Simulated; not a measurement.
# MgH2O2 (model structure): what the settings do to the optical spectrum, part 2 of 2

Aim: to see which settings the spectrum of MgH2O2 (model structure) depends on, and what each costs. The structure is a model built here, which may or may not match a known phase.

DFT, PBE, plane-wave PAW, default files, scalar-relativistic, independent-particle optical response without local fields.

So far, static polarisability along x (Å): step 3 (spectrum) 0.633; step 4 (line width 0.03 eV, bands 90) 0.634.

## 7. Scissors of 0.8 eV

The gap is opened by hand; the transitions move up and the static response falls.

The input, input.yaml:

```yaml
crystal:
  lattice:
    - [3.1847597538, 0.0044269453, 0.0]
    - [-1.5952148089, 2.7565940261, 0.0]
    - [0.0, 0.0, 31.9254227055]
  atoms:
    - { symbol: Mg, position: [0.0295796916, 0.0359700274, 0.3140895624] }
    - { symbol: O, position: [0.6962490222, 0.3692907941, 0.2816970233] }
    - { symbol: O, position: [0.3629163865, 0.7026517577, 0.346482746] }
    - { symbol: H, position: [0.6963193654, 0.3694333122, 0.2515031617] }
    - { symbol: H, position: [0.3633181144, 0.7031078586, 0.3766767787] }
  periodic: [true, true, false]
kpoints:
  mp_grid: { grid: [10, 10, 1] }
scf:
  occupations: { method: fixed }
hamiltonian:
  xc: pbe
  pseudopotentials: { kind: paw }
output:
  optics:
    e_range: [0, 20]
    de: 0.05
    sigma: 0.15
    scissors: 0.8
    nscf_kmesh: { grid: [14, 14, 1] }
    bands: { spectra_wanted_up_to: 20 }
```

Started as:

```console
> dft run input.yaml --threads 4 --pin off --max-ram 8192MiB --backend cpu --events-out ev --progress --plain --runs-dir out
```

Numbers of over 12 decimals in the logs are rounded to 6 here.

What it wrote:

```text
[...]
Crystal: 5 atoms, lattice volume = 280.502 Å³
Basis set: ecut = 420 eV, 5543 PW (Γ)
Bands: 17, of which v1, the nominal top of the filled ones, is band 12 counted from 1 (11 counted from 0)
[...]
k-points: 52 of 100 (time reversal used)
[...]
SCF 1 converged in 10 iterations: F = -3094.014793 eV  dr2 = 2.75e-12
[...]
SCF converged after 10 iterations
Free energy (F): -3094.014793 eV
[...]
Fermi energy:    -4.572793 eV
[...]
(head of the table of spectra)
# eps_inf(xx yy zz) = 1.231210 1.231232 1.248426
# eps_inf_bands = all
# eps_inf_summed_bands(xx yy zz) = 1.215594 1.215624 1.236694
# eps_inf_completed(xx yy zz) = 1.231210 1.231232 1.248426
# k_sum = mesh_cells
# eps2_relative_error = 0.0010
# eps_inf_relative_error = 0.0061
# f_sum_n_eff(xx yy zz) = 9.894449 9.894622 11.388029 of n_electrons = 24.000000
# f_sum_n_eff_momentum_only(xx yy zz) = 9.255510 9.254945 10.839916
# n_bands = 87
# n_bands_set_by = photon_energy
# valid_up_to_ev = 26.871432
# evaluated_top_ev = 103.150000
# all_electron_strengths = true
# band_completion = completed
# lanczos_steps = 6
# wanted_up_to_ev = 20.000000
# change_inside_cells = 0.0005 (estimated)
```

The job ended after 73 s (4 threads of Intel Xeon Platinum 8488C (Sapphire Rapids), shared host; peak memory 2.4 GiB).

Numbers from this step:

| Quantity | Value |
| --- | --- |
| static polarisability along x | 0.5874 Å |
| onset (0.5 % absorbance, or the direct gap if higher) | 4.164 eV |
| strongest absorbance peak | 13.09 eV |
| peak absorbance | 12.42 % |
| least direct gap on the mesh | 4.164 eV |
| bands summed | 87 |
| spectra valid up to | 26.87 eV |
| program's estimate of the k-sum error in Im epsilon | 0.1 % |
| electrons in the f-sum | 9.894 |

The absorbance of the free sheet has structure finer than the step of the table below, so its rows give means over 0.5 eV, whole bins alone (the curve runs from 0 to 20 eV). Peaks (eV: height): base run 12.30: 11.8, 14.10: 8.42, 15.00: 6.24, 17.80: 7.82; scissors of 0.8 eV 13.10: 12.4, 14.90: 8.85, 15.80: 6.55, 18.60: 8.14.

The runs together. Absorbance of the free sheet against photon energy; means over each step:

```tsv
photon energy (eV)	base run (%)	scissors of 0.8 eV (%)
2.5	0	0
3.0	0.0164	0
3.5	0.710	0
4.0	0.692	0.250
4.5	0.687	1.00
5.0	0.653	0.791
5.5	0.709	0.801
6.0	0.782	0.719
6.5	0.911	0.900
7.0	1.20	0.874
7.5	1.36	1.21
8.0	1.69	1.33
8.5	1.67	1.66
9.0	2.32	1.90
9.5	2.80	2.01
10.0	3.53	2.78
10.5	4.08	3.19
11.0	4.38	4.17
11.5	5.46	4.42
12.0	9.14	5.03
12.5	11.1	6.89
13.0	8.19	11.4
13.5	6.33	10.6
14.0	7.24	7.55
14.5	5.25	6.62
15.0	6.05	7.31
15.5	5.75	5.73
16.0	5.43	6.22
16.5	4.52	5.96
17.0	4.22	5.24
17.5	5.61	4.65
18.0	7.32	4.35
18.5	6.00	7.33
19.0	5.38	7.07
19.5	5.09	5.76
```

The static polarisability goes from 0.633 to 0.587 Å, the least direct gap goes from 3.36 to 4.16 eV, the onset goes from 3.36 to 4.16 eV and the strongest peak goes from 12.3 to 13.1 eV, at about the same cost.

## 8. Uniaxial strain, x -4.0 %

Deforming the cell changes overlaps and with them gaps and oscillator strengths.

Edit input.yaml of step 7 so:

```diff
@@ -2,4 +2,4 @@
   lattice:
-    - [3.1847597538, 0.0044269453, 0.0]
-    - [-1.5952148089, 2.7565940261, 0.0]
+    - [3.0573693636, 0.0044269453, 0.0]
+    - [-1.5314062166, 2.7565940261, 0.0]
     - [0.0, 0.0, 31.9254227055]
@@ -24,3 +24,2 @@
     sigma: 0.15
-    scissors: 0.8
     nscf_kmesh: { grid: [14, 14, 1] }
```

What it wrote:

```text
[...]
Crystal: 5 atoms, lattice volume = 269.282 Å³
Basis set: ecut = 420 eV, 5263 PW (Γ)
Bands: 17, of which v1, the nominal top of the filled ones, is band 12 counted from 1 (11 counted from 0)
[...]
k-points: 52 of 100 (time reversal used)
[...]
SCF 1 converged in 10 iterations: F = -3093.977005 eV  dr2 = 1.10e-12
[...]
SCF converged after 10 iterations
Free energy (F): -3093.977005 eV
[...]
Fermi energy:    -4.370351 eV
[...]
(head of the table of spectra)
# eps_inf(xx yy zz) = 1.247539 1.251801 1.272759
# eps_inf_bands = all
# eps_inf_summed_bands(xx yy zz) = 1.232761 1.237567 1.261557
# eps_inf_completed(xx yy zz) = 1.247539 1.251801 1.272759
# k_sum = mesh_cells
# eps2_relative_error = 0.0008
# eps_inf_relative_error = 0.0055
# f_sum_n_eff(xx yy zz) = 10.272455 10.382797 11.690411 of n_electrons = 24.000000
# f_sum_n_eff_momentum_only(xx yy zz) = 9.453378 9.570970 10.998591
# n_bands = 90
# n_bands_set_by = photon_energy
# valid_up_to_ev = 27.025659
# evaluated_top_ev = 103.550000
# all_electron_strengths = true
# band_completion = completed
# lanczos_steps = 6
# wanted_up_to_ev = 20.000000
# change_inside_cells = 0.0004 (estimated)
```

The job ended after 73 s (4 threads; peak memory 2.4 GiB).

Read-outs, printed or worked out from the files:

| Property | Result |
| --- | --- |
| static polarisability along x | 0.6289 Å |
| onset (0.5 % absorbance, or the direct gap if higher) | 3.215 eV |
| strongest absorbance peak | 12.79 eV |
| peak absorbance | 12.02 % |
| least direct gap on the mesh | 3.199 eV |
| bands summed | 90 |
| spectra valid up to | 27.03 eV |
| program's estimate of the k-sum error in Im epsilon | 0.08 % |
| electrons in the f-sum | 10.27 |

The atoms keep their fractional positions in the strained cell; they aren't relaxed.

The static polarisability goes from 0.633 to 0.629 Å, the least direct gap goes from 3.36 to 3.20 eV, the onset goes from 3.36 to 3.21 eV and the strongest peak goes from 12.3 to 12.8 eV, at about the same cost.

## 9. Runs side by side

Missteps, static runs and runs along another axis are left out of this table.

Times are for 4 threads of Intel Xeon Platinum 8488C (Sapphire Rapids), shared host. The series side by side:

```tsv
no.	run	static polarisability along x (Å)	least direct gap on the mesh (eV)	onset (0.5 % absorbance, or the direct gap if higher) (eV)	strongest absorbance peak (eV)	time	memory (GiB)
1	spectrum	0.6332	3.364	3.364	12.29	77 s	2.5
2	line width, 0.03 eV	0.6337	3.364	3.365	12.24	82 s	2.4
3	functional PBEsol	0.6497	3.417	3.417	12.12	78 s	2.5
4	scissors of 0.8 eV	0.5874	4.164	4.164	13.09	73 s	2.4
5	uniaxial strain, x -4.0 %	0.6289	3.199	3.215	12.79	73 s	2.4
```

## 10. Summary of results

```json
{"static polarisability along x": "0.633 Å", "onset (0.5 % absorbance, or the direct gap if higher)": "3.36 eV", "strongest absorbance peak": "12.3 eV", "peak absorbance": "11.8 %"}
```

The static polarisability, missteps apart, moves most in “scissors of 0.8 eV” (-7 %) and “functional PBEsol” (+3 %). It changes by under 1 % in “uniaxial strain, x -4.0 %” and “line width, 0.03 eV”. In the base run the highest peak of the absorbance is 11.8 % of normally incident light, at 12.29 eV (E ∥ x, up to 20 eV). Across the runs of step 9 the static polarisability along x runs from 0.587 Å (scissors of 0.8 eV) to 0.650 Å (functional PBEsol). Excitons and phonon-assisted transitions are missing, and so are local fields; PBE gaps are as a rule too small, which pulls the onset down and the polarisability up. In the base run ε includes the program's bounded estimate of what the bands above those summed add. In the base run the cell is 31.9 Å high, and the in-plane polarisability is (ε − 1) times that height over 4π; a run in another cell uses its own height.

[Logs are printed without paths, hosts, clocks, repeated set-up lines and the standing remarks that a program may print on its own settings, such as how far it seeks lower states.]

[Hosts, paths, dates, database ids (printed as entryN), source tags and the programs' standing remarks are cut or masked in the printed files.]
